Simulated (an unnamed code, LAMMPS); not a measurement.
**Liquid K2Si2O5 at 1350 K (117 atoms): from LDA to hybrid functionals**

Aim: see how levels and forces of liquid K2Si2O5 at 1350 K (117 atoms) change from semilocal to hybrid functionals, and at what cost.

Program: the unnamed code. Level of theory: Kohn-Sham DFT, PBE, PAW (set soft_2), plane waves. Results are calculated unless marked as measured.

## (1) Set-up

The cell holds 117 atoms: 26 K, 65 O and 26 Si. Its edges and angles: a = 13.099 Å, b = 13.099 Å, c = 13.099 Å, α = 90.0°, β = 90.0°, γ = 90.0°. 117 atoms (26 K, 65 O, 26 Si) placed at random at 2.18 g/cm³, melted at 4500 K for 20 ps at fixed volume with the Morse and Coulomb pair potential with partial charges (Pedone, Malavasi, Menziani, Cormack and Segre, J. Phys. Chem. B 110, 11780 (2006)). Snapshot at the end of a hold of 20 ps at 1350 K and zero pressure.

Limits known from the start: The network of bonds at the start is that of the classical potential that made the cell, and needn't be the one that DFT or experiment would give. The Brillouin zone is sampled at Γ only, in a cell whose shortest periodic width is 13 Å.

## (2) Making the structure

A classical potential makes the cell.

This step: classical MD, Morse and Coulomb pair potential with partial charges (Pedone, Malavasi, Menziani, Cormack and Segre, J. Phys. Chem. B 110, 11780 (2006)) (LAMMPS 22 Jul 2025 - Update 4).

Input file in.lmp:

```
# melt-quench of K26O65Si26
units metal
atom_style charge
boundary p p p
region box block 0 12.8576 0 12.8576 0 12.8576
create_box 3 box
mass 1 39.0983   # K
mass 2 15.9990   # O
mass 3 28.0850   # Si
create_atoms 1 random 26 321873 NULL overlap 1.5 maxtry 2000
create_atoms 2 random 65 321880 NULL overlap 1.5 maxtry 2000
create_atoms 3 random 26 321887 NULL overlap 1.5 maxtry 2000
pair_style hybrid/overlay pedone 5.5 coul/long 8.0
pair_coeff * * coul/long
pair_coeff 1 2 pedone 0.011612 2.062605 3.305308 5   # K-O
pair_coeff 2 2 pedone 0.042395 1.379316 3.618701 22   # O-O
pair_coeff 2 3 pedone 0.340554 2.006700 2.100000 1   # Si-O
set type 1 charge 0.6
set type 2 charge -1.2
set type 3 charge 2.4
kspace_style pppm 1.0e-4
neigh_modify delay 0 every 1 check yes
thermo_style custom step time temp pe press density
thermo_modify norm yes
timestep 0.002
thermo 100
min_style cg
minimize 1e-4 1e-4 200 2000
reset_timestep 0
velocity all create 4500 321874 mom yes dist gaussian
fix lim all nve/limit 0.05
fix lan all langevin 4500 4500 0.2 321875 zero yes
thermo 500
run 1000 post no
# [... 14 lines left out ...]
compute msd all msd com yes
thermo 2500
fix md all npt temp 1350 1350 0.2 iso 0 0 2
run 10000 post no
print "== T1350: mean square displacement over the hold $(c_msd[4]:%.2f) A^2"
unfix md
uncompute msd
write_dump all custom T1350.dump id type xs ys zs modify sort id
```

Command:

```bash
> lmp -in in.lmp -log none -nocite
```

Numbers of over 12 decimals in the logs are rounded to 6 here.

Output:

```text
LAMMPS (22 Jul 2025 - Update 4)
Created orthogonal box = (0 0 0) to (12.8576 12.8576 12.8576)
Created 26 atoms
Created 65 atoms
Created 26 atoms
PPPM initialization ...
  G vector (1/distance) = 0.36691511
  grid = 12 12 12
  estimated relative force accuracy = 9.1747695e-05
   Step          Time           Temp          PotEng         Press         Density
         0   0              0             -1.4004308      498017.51      2.1770062
       100   0.2            0             -12.759127     -20212.994      2.1770062
       116   0.232          0             -12.793703     -18794.696      2.1770062
[... 28 lines left out ...]
   Step          Time           Temp          PotEng         Press         Density
[... 4 lines left out ...]
   Step          Time           Temp          PotEng         Press         Density
[... 2 lines left out ...]
     25000   50             1480.8703     -12.735885     -4464.2589      2.142801
     27500   55             1413.1598     -12.745337     -6122.5919      2.151685
     30000   60             1477.873      -12.775922      10134.466      2.1868147
     31000   62             1291.6051     -12.745923      2786.4886      2.0586221
== T1350: mean square displacement over the hold 13.79 A^2
```

## (3) Plane-wave single point

The first run fixes the reference, at a cutoff of 420 eV.

Input file input.yaml:

```yaml
crystal:
  lattice:
    - [13.09949, 0.0, 0.0]
    - [0.0, 13.09949, 0.0]
    - [0.0, 0.0, 13.09949]
  atoms:
    - { symbol: K, position: [0.00679, 0.25243, 0.31023] }
    - { symbol: K, position: [0.47209, 0.73732, 0.94319] }
    - { symbol: K, position: [0.24811, 0.5392, 0.3316] }
    - { symbol: K, position: [0.74877, 0.88499, 0.35993] }
    - { symbol: K, position: [0.94282, 0.73235, 0.63075] }
    - { symbol: K, position: [0.5835, 0.92524, 0.9926] }
    - { symbol: K, position: [0.70247, 0.27849, 0.30808] }
    - { symbol: K, position: [0.1723, 0.66362, 0.83439] }
    - { symbol: K, position: [0.12214, 0.27135, 0.05904] }
    - { symbol: K, position: [0.47937, 0.26798, 0.97879] }
    - { symbol: K, position: [0.28082, 0.68201, 0.09766] }
    - { symbol: K, position: [0.2925, 0.05493, 0.03627] }
    - { symbol: K, position: [0.15186, 0.83702, 0.42945] }
    - { symbol: K, position: [0.40591, 0.49868, 0.64514] }
    - { symbol: K, position: [0.85617, 0.80454, 0.8668] }
    - { symbol: K, position: [0.90246, 0.5512, 0.39398] }
    - { symbol: K, position: [0.73125, 0.73646, 0.6479] }
    - { symbol: K, position: [0.49261, 0.6952, 0.6574] }
    - { symbol: K, position: [0.43758, 0.43698, 0.34646] }
    - { symbol: K, position: [0.85027, 0.64554, 0.07084] }
    - { symbol: K, position: [0.78136, 0.26669, 0.86551] }
    - { symbol: K, position: [0.82236, 0.29175, 0.09916] }
    - { symbol: K, position: [0.68839, 0.49218, 0.81987] }
    - { symbol: K, position: [0.08675, 0.02743, 0.22078] }
    - { symbol: K, position: [0.01927, 0.79544, 0.20581] }
    - { symbol: K, position: [0.60222, 0.10882, 0.16029] }
    - { symbol: O, position: [0.35404, 0.74352, 0.7524] }
    - { symbol: O, position: [0.93934, 0.35758, 0.51904] }
    - { symbol: O, position: [0.7322, 0.49502, 0.02102] }
    - { symbol: O, position: [0.46555, 0.99784, 0.46892] }
    - { symbol: O, position: [0.58549, 0.2817, 0.68841] }
    - { symbol: O, position: [0.3691, 0.8632, 0.58907] }
    - { symbol: O, position: [0.54023, 0.66287, 0.31521] }
    - { symbol: O, position: [0.94668, 0.48127, 0.83945] }
    - { symbol: O, position: [0.11819, 0.36892, 0.88051] }
    - { symbol: O, position: [0.89283, 0.9115, 0.03447] }
    - { symbol: O, position: [0.46556, 0.1479, 0.33992] }
    - { symbol: O, position: [0.11852, 0.66076, 0.51038] }
    - { symbol: O, position: [0.9208, 0.07228, 0.57673] }
    - { symbol: O, position: [0.04767, 0.61702, 0.20854] }
    - { symbol: O, position: [0.63012, 0.05807, 0.39458] }
    - { symbol: O, position: [0.75294, 0.42157, 0.51176] }
    - { symbol: O, position: [0.99958, 0.43115, 0.21379] }
    - { symbol: O, position: [0.0575, 0.99187, 0.82088] }
    - { symbol: O, position: [0.99211, 0.54356, 0.63371] }
    - { symbol: O, position: [0.67916, 0.56494, 0.20141] }
    - { symbol: O, position: [0.23745, 0.28363, 0.74477] }
    - { symbol: O, position: [0.83924, 0.41896, 0.68629] }
    - { symbol: O, position: [0.23136, 0.16114, 0.60754] }
    - { symbol: O, position: [0.26571, 0.13733, 0.39804] }
    - { symbol: O, position: [0.20713, 0.88449, 0.71317] }
    - { symbol: O, position: [0.90522, 0.10337, 0.75573] }
    - { symbol: O, position: [0.95597, 0.3343, 0.97757] }
    - { symbol: O, position: [0.38413, 0.80151, 0.31072] }
    - { symbol: O, position: [0.12098, 0.44478, 0.51707] }
    - { symbol: O, position: [0.5756, 0.04176, 0.77478] }
    - { symbol: O, position: [0.75995, 0.06586, 0.05639] }
    - { symbol: O, position: [0.95382, 0.92183, 0.44317] }
    - { symbol: O, position: [0.34008, 0.99897, 0.28999] }
    - { symbol: O, position: [0.02939, 0.94637, 0.63779] }
    - { symbol: O, position: [0.82627, 0.23009, 0.61092] }
    - { symbol: O, position: [0.62283, 0.54535, 0.60638] }
    - { symbol: O, position: [0.11254, 0.25141, 0.49578] }
    - { symbol: O, position: [0.20942, 0.85964, 0.22755] }
    - { symbol: O, position: [0.40443, 0.63863, 0.43444] }
    - { symbol: O, position: [0.91451, 0.1112, 0.14805] }
    - { symbol: O, position: [0.55416, 0.51927, 0.0489] }
    - { symbol: O, position: [0.69388, 0.88262, 0.75848] }
    - { symbol: O, position: [0.39112, 0.87228, 0.12673] }
    - { symbol: O, position: [0.5812, 0.94281, 0.59486] }
    - { symbol: O, position: [0.72881, 0.69466, 0.3427] }
    - { symbol: O, position: [0.38075, 0.29894, 0.60541] }
    - { symbol: O, position: [0.62702, 0.37107, 0.14108] }
    - { symbol: O, position: [0.39042, 0.13207, 0.74418] }
    - { symbol: O, position: [0.1776, 0.46077, 0.14494] }
    - { symbol: O, position: [0.43856, 0.05521, 0.92666] }
    - { symbol: O, position: [0.515, 0.79278, 0.46595] }
    - { symbol: O, position: [0.40468, 0.94152, 0.76356] }
    [... 33 atom lines left out ...]
    - { symbol: Si, position: [0.11389, 0.29215, 0.79145] }
    - { symbol: Si, position: [0.64706, 0.61622, 0.32322] }
    - { symbol: Si, position: [0.0898, 0.8903, 0.75339] }
    - { symbol: Si, position: [0.52614, 0.10164, 0.43435] }
    - { symbol: Si, position: [0.64166, 0.47872, 0.50453] }
    - { symbol: Si, position: [0.00155, 0.4264, 0.93875] }
kpoints:
  mp_grid: { grid: [1, 1, 1] }
hamiltonian:
  xc: pbe
scf:
  occupations: { method: fermi_dirac, width: 0.116 }
output:
  forces: true
  stress: true
  populations: true
  dos:
    method: { smearing: { sigma: 0.08 } }
    de: 0.1
    projected: { site_lists: { K: [K], O: [O], Si: [Si] } }
  eigenvalues: true
  write_density: true
  write_potential: true
  volumetric_format: npy
```

Command:

```bash
> dft run input.yaml --threads 6 --pin off --max-ram 102400MiB --backend cuda --events-out ev --progress --plain --runs-dir out
```

Output:

```text
band count auto-derived: 485 (N_el = 728.0; filled up to band 364; 481 by the electrons, moments and atoms)
Engine: dft, x86_64-unknown-linux-gnu
Pseudopotentials: kind: paw
Pseudopotential: K, paw, valence charge 9, recommended cutoff 420 eV (normal), K.paw
Pseudopotential: O, paw, valence charge 6, recommended cutoff 420 eV (normal), O.paw
Pseudopotential: Si, paw, valence charge 4, recommended cutoff 420 eV (normal), Si.paw
[... 5 lines on functional and potentials left out ...]
device memory: the entry about to start is reckoned to put 5.7 GiB on a device that reports 78.6 GiB free
GPU FFT provider: cuFFT
GPU libraries: cuBLAS 13.8.2, cuFFT 12.4.0, cuSOLVER 12.3.4
Crystal: 117 atoms, lattice volume = 2247.828 Å³
Basis set: ecut = 420 eV, 43819 PW (Γ), exchange–correlation on 180×180×180 points (8 copies of the dense FFT grid, shifted against one another)
Bands: 485, of which v1, the nominal top of the filled ones, is band 364 counted from 1 (363 counted from 0)
Symmetry: 1 space group operations
Space group: P1 (ITA 1), of the structure as read, at distance tolerance 1.3e-4 Å
k-points: 1
[... 7 lines on functional and potentials left out ...]
Initial density: superposition of atomic densities (neutral atoms: chi_scale 0, normalization atom), corrected by the library's trained network
Initial wavefunctions: pseudopotential atomic-orbital guess
GPU buffer pool allocated for 729000 grid points (all kernels)
GPU transforms: local potential and band sums: pruned to the plane-wave sphere, on 90×90×90
Functional: x = pbe(κ = 0.804, μ = 0.219515), c = pbe(β = 0.066725)
SCF iter   1: F=—  HF=-93490.271081 eV  |F-HF|=—  |Δ(HF+E_count)|=         —  Δρ=4.88e-3  dr2=1.00e0  ethr=1.77e-3  ⟨swp⟩=7.0  Hψ=2322  notcnv=0  defer=73
preconditioner: auto → Resta (q_TF=auto, 2.261 Å⁻¹)  ε∞=2.9  [insulator: Δε(μ)=1.432 eV  Ē_g=14.777 eV  σ=0.116 eV  W_gap=1.00  n_scr=460 (ndim 8)  ℏωp=20.4 eV  f_vac=0.234  D(μ)=0.10/eV (n_scr^D=0)  ε∞_Penn≈2.9]
SCF iter   2: F=—  HF=-93490.120791 eV  |F-HF|=—  |Δ(HF+E_count)|=   1.50e-1  Δρ=4.58e-3  dr2=4.31e-1  ethr=1.38e-4  ⟨swp⟩=2.0  Hψ=869  notcnv=0  defer=74
SCF iter   3: F=—  HF=-93490.080836 eV  |F-HF|=—  |Δ(HF+E_count)|=   4.00e-2  Δρ=1.71e-3  dr2=1.63e-1  ethr=5.92e-5  ⟨swp⟩=2.0  Hψ=856  notcnv=0  defer=74
SCF iter   4: F=—  HF=-93490.059371 eV  |F-HF|=—  |Δ(HF+E_count)|=   2.15e-2  Δρ=1.01e-3  dr2=3.09e-2  ethr=2.24e-5  ⟨swp⟩=2.0  Hψ=683  notcnv=0  defer=74
SCF iter   5: F=—  HF=-93490.055149 eV  |F-HF|=—  |Δ(HF+E_count)|=   4.22e-3  Δρ=7.48e-4  dr2=1.72e-2  ethr=4.25e-6  ⟨swp⟩=2.0  Hψ=842  notcnv=0  defer=87
SCF iter   6: F=—  HF=-93490.055260 eV  |F-HF|=—  |Δ(HF+E_count)|=   1.11e-4  Δρ=3.31e-4  dr2=4.76e-3  ethr=2.36e-6  ⟨swp⟩=2.0  Hψ=681  notcnv=0  defer=87
SCF iter   7: F=—  HF=-93490.055170 eV  |F-HF|=—  |Δ(HF+E_count)|=   8.98e-5  Δρ=2.19e-4  dr2=1.89e-3  ethr=6.53e-7  ⟨swp⟩=2.0  Hψ=681  notcnv=0  defer=87
SCF iter   8: F=—  HF=-93490.054124 eV  |F-HF|=—  |Δ(HF+E_count)|=   1.05e-3  Δρ=1.02e-4  dr2=3.83e-4  ethr=2.59e-7  ⟨swp⟩=2.0  Hψ=681  notcnv=0  defer=87
SCF iter   9: F=—  HF=-93490.054119 eV  |F-HF|=—  |Δ(HF+E_count)|=   5.67e-6  Δρ=2.83e-5  dr2=2.04e-5  ethr=5.26e-8  ⟨swp⟩=2.0  Hψ=682  notcnv=0  defer=87
SCF iter  10: F=—  HF=-93490.055731 eV  |F-HF|=—  |Δ(HF+E_count)|=   1.61e-3  Δρ=7.60e-6  dr2=1.87e-6  ethr=2.80e-9  ⟨swp⟩=3.0  Hψ=758  notcnv=0  defer=87
SCF iter  11: F=—  HF=-93490.055732 eV  |F-HF|=—  |Δ(HF+E_count)|=   1.29e-6  Δρ=5.02e-6  dr2=5.49e-7  ethr=2.57e-10  ⟨swp⟩=2.0  Hψ=695  notcnv=0  defer=87
SCF iter  12: F=—  HF=-93490.055732 eV  |F-HF|=—  |Δ(HF+E_count)|=   1.29e-7  Δρ=1.92e-6  dr2=1.00e-7  ethr=7.54e-11  ⟨swp⟩=2.0  Hψ=737  notcnv=0  defer=87
SCF iter  13: F=-93490.055732 eV  HF=-93490.055732 eV  |F-HF|=7.07e-9  |Δ(HF+E_count)|=   5.85e-8  Δρ=9.19e-7  dr2=1.97e-8  ethr=1.37e-11  ⟨swp⟩=25.0  Hψ=5166  notcnv=0
SCF 1 converged in 13 iterations: F = -93490.055732 eV  dr2 = 1.97e-8
  greatest PAW one-centre occupation: 0.988 electrons in one spin orbital (limit 2), on the K atom at site 4 (counted from 0), in its partial waves of l = 0
WARN: The input density's exchange-correlation potential varies sharply where the density is thin. Do not read a vacuum level from v_tot or v_xc, or from such a field of the output density. On a cell that repeats whose density bears no net charge and no dipole along the vacuum's axis use v_es (v_loc + v_h of the components); [...]
SCF converged after 13 iterations
Free energy (F): -93490.055732 eV
Harris-Foulkes:  -93490.055732 eV  (|F-HF|=7.07e-9)
Internal energy: -93489.955489 eV  (E = F + TS)
E sigma→0 (E₀):  -93490.005611 eV
Entropy (-TS):   -0.100243 eV (-0.857 meV/atom)
Fermi energy:    4.758871 eV
--- Per-component energies (eV) ---
  E_band       = -5220.080980
  E_kinetic    = 19371.286331
  E_local      = -59827.849083  (includes V_loc(G=0)·N_el)
  E_nonlocal   = 4094.269250
  E_hartree    = 23026.074689
  E_xc         = -9816.854358
  E_vxc        = -11715.877648  (∫ρ·V_xc dr)
  E_paw        = -43985.792933  (= ΣΔE_a)
  E_vpaw       = -3194.221157  (= ΣTr[D̂ρ^β])
  E_aug_tail   = 0.164329  (compensation charges beyond the density's cutoff)
  E_ewald      = -26351.253714
  E_smearing   = -0.100243  (= −TS)
  E_closure    = 0.000000  (closes the sum)
  Σ components = -93490.055732   (vs F -93490.055732, Δ=0.00e0)
--- Forces (eV/Å), atoms counted from 1 ---
  atom   1  K     -0.10334564     0.54692047    -0.12946704
  atom   2  K     -0.23801700    -0.52097078     0.06951957
  atom   3  K     -1.42829370     0.60285446     0.19865225
  atom   4  K     -0.04665808     0.58066214     0.23340264
  atom   5  K      0.82327967     0.26187283    -0.70699445
  atom   6  K      0.46609940     0.80823809     0.01935974
  atom   7  K     -0.38408367     0.04442233     0.47299913
  atom   8  K     -0.12769305    -0.44628378    -0.50214071
  atom   9  K      0.27790003     0.29498084     0.57350716
  atom  10  K     -0.02563681     0.38562424     0.08765212
  atom  11  K     -0.31471680    -0.16305519     0.56719983
  atom  12  K      0.01758783    -0.87846987    -0.06980894
  atom  13  K      0.43908146    -0.42900786     0.41745381
  atom  14  K     -0.94660021    -0.16589147    -0.17750739
[...]
atom 116  Si    -1.84175103    -2.76749290     8.70244357
  atom 117  Si     4.77600968     6.02031320    -3.04873738
  max |Σ_I F_I| component: 5.52e-5 eV/Å
--- Stress (GPa, compression-positive) ---
        4.344450       0.542103      -0.053621
        0.542103       4.307300      -1.464836
       -0.053621      -1.464835       1.933782
  P = ⅓ Tr σ = 3.5285 GPa (35.285 kbar)
--- Band table (eV) ---
  k-point 0: bands = ["-28.3026", "-27.8272", "-27.8154", "-27.6488", [... 469 levels ...], "10.6285", "10.6825", "10.7054", "10.7347", "10.7438", "10.7662", "10.7945", "10.8168", "10.8426", "10.8664", "10.8762", "10.9345"]
--- Löwdin populations: 117 sites ---
  site symbol       q [e]
     0      K      8.1357
     1      K      8.1867
     2      K      8.1383
[...]
116     Si      2.3345
  spilling = 0.011051 (of n_electrons = 728.000000)
```

Run time: 4 s. Hardware: 1 × NVIDIA H100 80GB HBM3 with 6 threads of AMD EPYC 7R13 (Zen 3), shared host; peak memory 1.3 GiB; 7 s of CPU time.

The column dr2 measures how far the density is from self-consistency, as an energy; F and HF (Harris–Foulkes) agree once it is small.

That memory is the host's; the program planned up to 5.7 GiB on the GPU.

The program notes that the exchange-correlation potential is rough where the density is thin.

Numbers from this run:

| Property | Result |
| --- | --- |
| free energy | -93490.0557 eV |
| free energy per atom | -799.0603 eV/atom |
| SCF cycles | 13 |
| pressure | 3.529 GPa |
| r.m.s. force component | 2.186 eV/Å |
| longest force | 9.316 eV/Å |
| Fermi energy | 4.759 eV |
| gap (highest filled to lowest empty level) | 0.6684 eV |
| levels partly filled by over 2 per cent | 2 |
| spilling of the projection | 0.01105 |

The r.m.s. force component of 2.2 eV/Å and the pressure of 3.5 GPa set the scale for the differences below.

[end of part 1 of 4]

[Logs are printed without paths, hosts, clocks, repeated set-up lines and the standing remarks that a program may print on its own settings, such as how far it seeks lower states.]

[Hosts, paths, dates, database ids (printed as entryN), source tags and the programs' standing remarks are cut or masked in the printed files.]
